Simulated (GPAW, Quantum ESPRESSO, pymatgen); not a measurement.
# Cu (Copper): relaxed cells against the measured structure

The experiment: a structure determination of Cu (Copper) (doi:10.1007/BF01174717, 1988; from the Crystallography Open Database) gives coordinates of symmetry Fm-3m and, in the standard setting, a = 3.6130 Å, at 293 K. Of 3 other database entries left by a screen for date, conditions and known doubts (one for each paper, copies merged, outliers from papers on other subjects dropped), 3 agree within 0.3 % on the edges; their volumes differ by +0.1 to +0.2 %. The calculations give a static lattice, without the thermal and zero-point expansion that the measured cell holds, so a cell somewhat smaller than measured can be the better one. How near does each level of theory come, and at what cost?

Method: plane-wave DFT, scalar-relativistic, without spin-orbit coupling; levels PBE, PBEsol, LDA, rVV10, rev-vdW-DF2 and PBE-D3(BJ), program as each step says, in Quantum ESPRESSO 7.5.

## Step 1: Set-up

Symmetry: Fm-3m, No. 225, cubic system. The conventional cell has a = 3.613 Å, b = 3.613 Å, c = 3.613 Å, α = 90.00°, β = 90.00°, γ = 90.00°. Nearest to Cu lie 12 Cu at 2.55 Å.

## Step 2: PBE, the base run (Quantum ESPRESSO, GBRV 1.5 ultrasoft)

PBE is the base level; it sets the cell against which the other runs are read. The cutoff is 544 eV.

Input file pw.in:

```
&control
  calculation = 'vc-relax'
  pseudo_dir = './'
  outdir = './tmp'
  disk_io = 'none'
  tstress = .true.
  tprnfor = .true.
  forc_conv_thr = 3.89e-04
  etot_conv_thr = 1.0e-4
  nstep = 60
/
&system
  ibrav = 0
  nat = 1
  ntyp = 1
  ecutwfc = 40
  ecutrho = 240
  occupations = 'smearing'
  smearing = 'fd'
  degauss = 0.00367
/
&electrons
  conv_thr = 5.0e-09
  mixing_beta = 0.4
  electron_maxstep = 120
/
&ions
/
&cell
  press_conv_thr = 0.15
/
ATOMIC_SPECIES
  Cu 63.546 cu_pbe_v1.2.uspp.F.UPF
CELL_PARAMETERS angstrom
  0.00000000 1.80650000 1.80650000
  1.80650000 0.00000000 1.80650000
  1.80650000 1.80650000 0.00000000
ATOMIC_POSITIONS crystal
  Cu 0.00000000 0.00000000 0.00000000
K_POINTS automatic
  16 16 16 0 0 0
```

Launch:

```
$ OMP_NUM_THREADS=1 mpirun -n 4 pw.x -nk 4 -in pw.in > pw.x.log
```

The program printed:

```text
Program PWSCF v.7.5 starts

     This program is part of the open-source Quantum ESPRESSO suite
     for quantum simulation of materials; please cite
         "P. Giannozzi et al., J. Phys.:Condens. Matter 21 395502 (2009);
         "P. Giannozzi et al., J. Phys.:Condens. Matter 29 465901 (2017);
         "P. Giannozzi et al., J. Chem. Phys. 152 154105 (2020);
          URL
     in publications or presentations arising from this work. More details at

     Parallel version (MPI & OpenMP), running on       4 processor cores
     Number of MPI processes:                 4
     Threads/MPI process:                     1

     MPI processes distributed on     1 nodes
     56351 MiB available memory on the printing compute node when the environment starts

     Current dimensions of program PWSCF are:
     Max number of different atomic species (ntypx) = 10
     Max number of k-points (npk) =  40000
     Max angular momentum in pseudopotentials (lmaxx) =  4
     Message from routine setup:
     using ibrav=0 with symmetry is DISCOURAGED, use correct ibrav instead

     K-points division:     npool     =       4
     Subspace diagonalization in iterative solution of the eigenvalue problem:
     a serial algorithm will be used

     G-vector sticks info
     --------------------
     sticks:   dense  smooth     PW     G-vecs:    dense   smooth      PW
     Sum         379     253     91                 5029     2733     561

     Using Slab Decomposition

     bravais-lattice index     =            0
     lattice parameter (alat)  =       4.8278  a.u.
     unit-cell volume          =      79.5684 (a.u.)^3
     number of atoms/cell      =            1
     number of atomic types    =            1
     number of electrons       =        19.00
     number of Kohn-Sham states=           14
     kinetic-energy cutoff     =      40.0000  Ry
     charge density cutoff     =     240.0000  Ry
     scf convergence threshold =      5.0E-09
     mixing beta               =       0.4000
     number of iterations used =            8  plain     mixing
     energy convergence thresh.=      1.0E-04
     force convergence thresh. =      3.9E-04
     press convergence thresh. =      1.5E-01
     Exchange-correlation= SLA  PW   PBE  PBE
                           (   1   4   3   4   0   0   0)
     nstep                     =           60

     celldm(1)=   4.827828  celldm(2)=   0.000000  celldm(3)=   0.000000
     celldm(4)=   0.000000  celldm(5)=   0.000000  celldm(6)=   0.000000

     crystal axes: (cart. coord. in units of alat)
               a(1) = (   0.000000   0.707107   0.707107 )
               a(2) = (   0.707107   0.000000   0.707107 )
               a(3) = (   0.707107   0.707107   0.000000 )

     reciprocal axes: (cart. coord. in units 2 pi/alat)
               b(1) = ( -0.707107  0.707107  0.707107 )
               b(2) = (  0.707107 -0.707107  0.707107 )
               b(3) = (  0.707107  0.707107 -0.707107 )

     PseudoPot. # 1 for Cu read from file:
     ./cu_pbe_v1.2.uspp.F.UPF
     Pseudo is Ultrasoft + core correction, Zval = 19.0
     Generated by new atomic code, or converted to UPF format
     Using radial grid of  867 points,  6 beta functions with:
                l(1) =   0
                l(2) =   0
                l(3) =   1
                l(4) =   1
                l(5) =   2
                l(6) =   2
     Q(r) pseudized with  8 coefficients,  rinner =    1.150   1.150   1.150
                                                       1.150   1.150

     atomic species   valence    mass     pseudopotential
     Cu               19.00    63.54600     Cu( 1.00)

     48 Sym. Ops., with inversion, found

   Cartesian axes

     site n.     atom                  positions (alat units)
         1        Cu     tau(   1) = (   0.0000000   0.0000000   0.0000000  )

     number of k points=   145  Fermi-Dirac smearing, width (Ry)=  0.0037
     [... k-point list left out ...]

     Dense  grid:     5029 G-vectors     FFT dimensions: (  24,  24,  24)

     Smooth grid:     2733 G-vectors     FFT dimensions: (  20,  20,  20)

     Estimated max dynamical RAM per process >      12.25 MB

     Estimated total dynamical RAM >      45.31 MB

     Check: negative core charge=   -0.000002

     Initial potential from superposition of free atoms

     starting charge      18.0000, renormalised to      19.0000
     Starting wfcs are   13 randomized atomic wfcs +    1 random wfcs

     total cpu time spent up to now is        0.7 secs

     per-process dynamical memory:    12.8 Mb

     Self-consistent Calculation

     iteration #  1     ecut=    40.00 Ry     beta= 0.40
     Davidson diagonalization with overlap
     ethr =  1.00E-02,  avg # of iterations =  5.0

     total cpu time spent up to now is        1.1 secs

     total energy              =    -401.73249695 Ry
     estimated scf accuracy    <       5.17358287 Ry

     iteration #  2     ecut=    40.00 Ry     beta= 0.40
     Davidson diagonalization with overlap
     ethr =  1.00E-02,  avg # of iterations =  3.0

     total cpu time spent up to now is        1.5 secs

     total energy              =    -403.48178332 Ry
     estimated scf accuracy    <       2.91058113 Ry

     iteration #  3     ecut=    40.00 Ry     beta= 0.40
[...]
Results may differ from those at the preceding step.

     G-vector sticks info
     --------------------
     sticks:   dense  smooth     PW     G-vecs:    dense   smooth      PW
     Sum         379     253     91                 5029     2733     561

     Using Slab Decomposition

     bravais-lattice index     =            0
     lattice parameter (alat)  =       4.8278  a.u.
     unit-cell volume          =      80.5144 (a.u.)^3
     number of atoms/cell      =            1
     number of atomic types    =            1
     number of electrons       =        19.00
     number of Kohn-Sham states=           14
     kinetic-energy cutoff     =      40.0000  Ry
     charge density cutoff     =     240.0000  Ry
     scf convergence threshold =      5.0E-09
     mixing beta               =       0.4000
     number of iterations used =            8  plain     mixing
     press convergence thresh. =      1.5E-01
     Exchange-correlation= SLA  PW   PBE  PBE
                           (   1   4   3   4   0   0   0)

     celldm(1)=   4.827828  celldm(2)=   0.000000  celldm(3)=   0.000000
     celldm(4)=   0.000000  celldm(5)=   0.000000  celldm(6)=   0.000000

     crystal axes: (cart. coord. in units of alat)
               a(1) = (  -0.000000   0.709898   0.709898 )
               a(2) = (   0.709898  -0.000000   0.709898 )
               a(3) = (   0.709898   0.709898  -0.000000 )

     reciprocal axes: (cart. coord. in units 2 pi/alat)
               b(1) = ( -0.704326  0.704326  0.704326 )
               b(2) = (  0.704326 -0.704326  0.704326 )
               b(3) = (  0.704326  0.704326 -0.704326 )

     PseudoPot. # 1 for Cu read from file:
     ./cu_pbe_v1.2.uspp.F.UPF
     Pseudo is Ultrasoft + core correction, Zval = 19.0
     Generated by new atomic code, or converted to UPF format
     Using radial grid of  867 points,  6 beta functions with:
                l(1) =   0
                l(2) =   0
                l(3) =   1
                l(4) =   1
                l(5) =   2
                l(6) =   2
     Q(r) pseudized with  8 coefficients,  rinner =    1.150   1.150   1.150
                                                       1.150   1.150

     atomic species   valence    mass     pseudopotential
     Cu               19.00    63.54600     Cu( 1.00)

     48 Sym. Ops., with inversion, found

   Cartesian axes

     site n.     atom                  positions (alat units)
         1        Cu     tau(   1) = (   0.0000000   0.0000000   0.0000000  )

     number of k points=   145  Fermi-Dirac smearing, width (Ry)=  0.0037
     [... k-point list left out ...]

     Dense  grid:     5029 G-vectors     FFT dimensions: (  24,  24,  24)

     Smooth grid:     2733 G-vectors     FFT dimensions: (  20,  20,  20)

     Estimated max dynamical RAM per process >      12.32 MB

     Estimated total dynamical RAM >      45.60 MB

     Check: negative core charge=   -0.000002

     Initial potential from superposition of free atoms

     starting charge      18.0000, renormalised to      19.0000
     Starting wfcs are   13 randomized atomic wfcs +    1 random wfcs

[...]
per-process dynamical memory:    17.8 Mb

     Self-consistent Calculation

[...]
c_bands:  1 eigenvalues not converged
[...]
total energy              =    -403.78241652 Ry
[...]
iteration # 20     ecut=    40.00 Ry     beta= 0.40
     Davidson diagonalization with overlap
     ethr =  3.17E-10,  avg # of iterations =  2.0

     total cpu time spent up to now is       14.0 secs

     total energy              =    -403.78241650 Ry
     estimated scf accuracy    <       0.00000022 Ry

     iteration # 21     ecut=    40.00 Ry     beta= 0.40
     Davidson diagonalization with overlap
     ethr =  3.17E-10,  avg # of iterations =  1.0

     total cpu time spent up to now is       14.2 secs

     total energy              =    -403.78241650 Ry
     estimated scf accuracy    <       0.00000010 Ry

     iteration # 22     ecut=    40.00 Ry     beta= 0.40
     Davidson diagonalization with overlap
     ethr =  3.17E-10,  avg # of iterations =  1.0

     total cpu time spent up to now is       14.4 secs

     total energy              =    -403.78241648 Ry
     estimated scf accuracy    <       0.00000007 Ry

     iteration # 23     ecut=    40.00 Ry     beta= 0.40
     Davidson diagonalization with overlap
     ethr =  3.17E-10,  avg # of iterations =  1.6

     total cpu time spent up to now is       14.7 secs

     total energy              =    -403.78241649 Ry
     estimated scf accuracy    <       0.00000002 Ry

     iteration # 24     ecut=    40.00 Ry     beta= 0.40
     Davidson diagonalization with overlap
     ethr =  7.95E-11,  avg # of iterations =  1.4

     total cpu time spent up to now is       14.9 secs

     End of self-consistent calculation
     [... eigenvalues left out ...]
     the Fermi energy is    15.8396 ev

!    total energy              =    -403.78241649 Ry
     estimated scf accuracy    <          9.6E-10 Ry
     smearing contrib. (-TS)   =      -0.00018864 Ry
     internal energy E=F+TS    =    -403.78222785 Ry

     The total energy is F=E-TS. E is the sum of the following terms:
     one-electron contribution =    -269.72598303 Ry
     hartree contribution      =     146.22058155 Ry
     xc contribution           =     -38.81103401 Ry
     ewald contribution        =    -241.46579237 Ry

     convergence has been achieved in  24 iterations

     Forces acting on atoms (cartesian axes, Ry/au):

     atom    1 type  1   force =     0.00000000    0.00000000    0.00000000

     Total force =     0.000000     Total SCF correction =     0.000000

     Computing stress (Cartesian axis) and pressure

          total   stress  (Ry/bohr**3)                   (kbar)     P=        2.02
   0.00001372   0.00000000   0.00000000            2.02        0.00        0.00
   0.00000000   0.00001372   0.00000000            0.00        2.02        0.00
   0.00000000   0.00000000   0.00001372            0.00        0.00        2.02

     Message from routine punch:
     Nothing written, as per user request (disk_io='none')

     [... timings left out ...]
=------------------------------------------------------------------------------=
   JOB DONE.
=------------------------------------------------------------------------------=
```

It took 16 s on 4 MPI ranks of Arm Neoverse N1, shared host; peak memory 0.2 GiB.

Step by step:

```
step  energy less that of the first step (eV)  largest force (eV/Å)  volume (Å³)
   1                                   0.0000                0.0000        11.79
   2                                  -0.0011                0.0000        11.93
   3                                  -0.0014                0.0000        11.93
```

```
conventional cell, symmetrised  before  after  change
                         a (Å)   3.613  3.627  +0.4 %
                         b (Å)   3.613  3.627  +0.4 %
                         c (Å)   3.613  3.627  +0.4 %
              volume (Å³/atom)   11.79  11.93  +1.2 %
```

Final coordinates:

```xyz
1
Lattice="0.0000 1.8136 1.8136 1.8136 0.0000 1.8136 1.8136 1.8136 0.0000" Properties=species:S:1:pos:R:3 pbc="T T T"
Cu    0.0000    0.0000    0.0000
```

Quantum ESPRESSO ends a cell relaxation with one calculation on a basis chosen anew, whose energy isn't comparable with those of the walk. The program keeps the symmetry of the start, so no distortion to lower symmetry was tested.

Conventional cell: a = 3.6273 Å (+0.39 %); volume 11.931 Å³ an atom.

PBE: volume error +1.2 %.

## Step 3: PBEsol

PBEsol weakens the gradient correction of PBE to suit densely packed solids, so it should fall between LDA and PBE.

Edit pw.in of step 2 so:

```diff
@@ -32,3 +32,3 @@
 ATOMIC_SPECIES
-  Cu 63.546 cu_pbe_v1.2.uspp.F.UPF
+  Cu 63.546 cu_pbesol_v1.2.uspp.F.UPF
 CELL_PARAMETERS angstrom
```

The program printed:

```text
[banner, memory and clock lines left out]
Program PWSCF v.7.5 starts

          URL

     Message from routine setup:
     using ibrav=0 with symmetry is DISCOURAGED, use correct ibrav instead

     G-vector sticks info

     bravais-lattice index     =            0
     lattice parameter (alat)  =       4.8278  a.u.
     unit-cell volume          =      79.5684 (a.u.)^3
     number of atoms/cell      =            1
[...]
Total force =     0.000000     Total SCF correction =     0.000000

     Computing stress (Cartesian axis) and pressure

          total   stress  (Ry/bohr**3)                   (kbar)     P=       -1.61
[...]
-0.00000000  -0.00001094  -0.00000000           -0.00       -1.61       -0.00
  -0.00000000  -0.00000000  -0.00001094           -0.00       -0.00       -1.61

     Message from routine punch:
     Nothing written, as per user request (disk_io='none')

     [... timings left out ...]
[key lines of the parts left out:]
!    total energy              =    -403.51069908 Ry
the Fermi energy is    16.7181 ev
convergence has been achieved in  26 iterations
```

Wall time 21 s (4 MPI ranks); peak memory 0.2 GiB.

Conventional cell: a = 3.5671 Å (-1.27 %); volume 11.347 Å³ an atom.

PBEsol: volume error -3.8 %, against +1.2 % for PBE; the edges move by 1.66 % at most.

## Step 4: LDA

The local density approximation comes next; it usually gives cells that are too small.

Edit pw.in of step 3 so:

```diff
@@ -32,3 +32,3 @@
 ATOMIC_SPECIES
-  Cu 63.546 cu_pbesol_v1.2.uspp.F.UPF
+  Cu 63.546 cu_lda_v1.2.uspp.F.UPF
 CELL_PARAMETERS angstrom
```

The program printed:

```text
[banner, memory and clock lines left out]
Program PWSCF v.7.5 starts

          URL

     Message from routine setup:
     using ibrav=0 with symmetry is DISCOURAGED, use correct ibrav instead

     G-vector sticks info

     bravais-lattice index     =            0
     lattice parameter (alat)  =       4.8278  a.u.
     unit-cell volume          =      79.5684 (a.u.)^3
     number of atoms/cell      =            1
[...]
Total force =     0.000000     Total SCF correction =     0.000000

     Computing stress (Cartesian axis) and pressure

          total   stress  (Ry/bohr**3)                   (kbar)     P=        0.05
[...]
-0.00000000   0.00000035   0.00000000           -0.00        0.05        0.00
   0.00000000   0.00000000   0.00000035            0.00        0.00        0.05

     Message from routine punch:
     Nothing written, as per user request (disk_io='none')

     [... timings left out ...]
[key lines of the parts left out:]
!    total energy              =    -403.54816679 Ry
the Fermi energy is    17.3315 ev
convergence has been achieved in  33 iterations
```

Elapsed: 31 s, on 4 MPI ranks; peak memory 0.2 GiB; 2.1 min of CPU time.

Conventional cell: a = 3.5215 Å (-2.53 %); volume 10.917 Å³ an atom.

LDA: volume error -7.4 %, against +1.2 % for PBE; the edges move by 2.92 % at most.

## Step 5: rVV10

rVV10 joins a stiff exchange to a nonlocal correlation term; it runs on the PBE potentials.

Edit pw.in of step 4 so:

```diff
@@ -20,2 +20,3 @@
   degauss = 0.00367
+  input_dft = 'rvv10'
 /
@@ -32,3 +33,3 @@
 ATOMIC_SPECIES
-  Cu 63.546 cu_lda_v1.2.uspp.F.UPF
+  Cu 63.546 cu_pbe_v1.2.uspp.F.UPF
 CELL_PARAMETERS angstrom
```

The program printed:

```text
[banner, memory and clock lines left out]
Program PWSCF v.7.5 starts

          URL

     IMPORTANT: XC functional enforced from input :
     Exchange-correlation= RVV10
                           (   1   4  13   4  26   0   0)
     Any further DFT definition will be discarded
     Please, verify this is what you really want

     Message from routine setup:
     using ibrav=0 with symmetry is DISCOURAGED, use correct ibrav instead

     G-vector sticks info
[...]
Total force =     0.000000     Total SCF correction =     0.000000

     Computing stress (Cartesian axis) and pressure

          total   stress  (Ry/bohr**3)                   (kbar)     P=        3.80
[...]
0.00000000   0.00002582  -0.00000000            0.00        3.80       -0.00
   0.00000000  -0.00000000   0.00002582            0.00       -0.00        3.80

     Message from routine punch:
     Nothing written, as per user request (disk_io='none')

     [... timings left out ...]
[key lines of the parts left out:]
!    total energy              =    -403.98649856 Ry
the Fermi energy is    15.6426 ev
convergence has been achieved in  22 iterations
```

Wall time 32 s (4 MPI ranks); peak memory 0.23 GiB.

Conventional cell: a = 3.6418 Å (+0.80 %); volume 12.075 Å³ an atom.

The last calculation, on a fresh basis, leaves +0.38 GPa. That residue limits the comparison, and a cutoff test may show a larger error.

rVV10: volume error +2.4 %, against +1.2 % for PBE; the edges move by 0.40 % at most.

(Part 1 of 2 ends here.)

[Logs are printed without paths, hosts, clocks, repeated set-up lines and the standing remarks that a program may print on its own settings, such as how far it seeks lower states.]

[Hosts, paths, dates, database ids (printed as entryN), source tags and the programs' standing remarks are cut or masked in the printed files.]

[Quantum ESPRESSO's closing line is left out.]
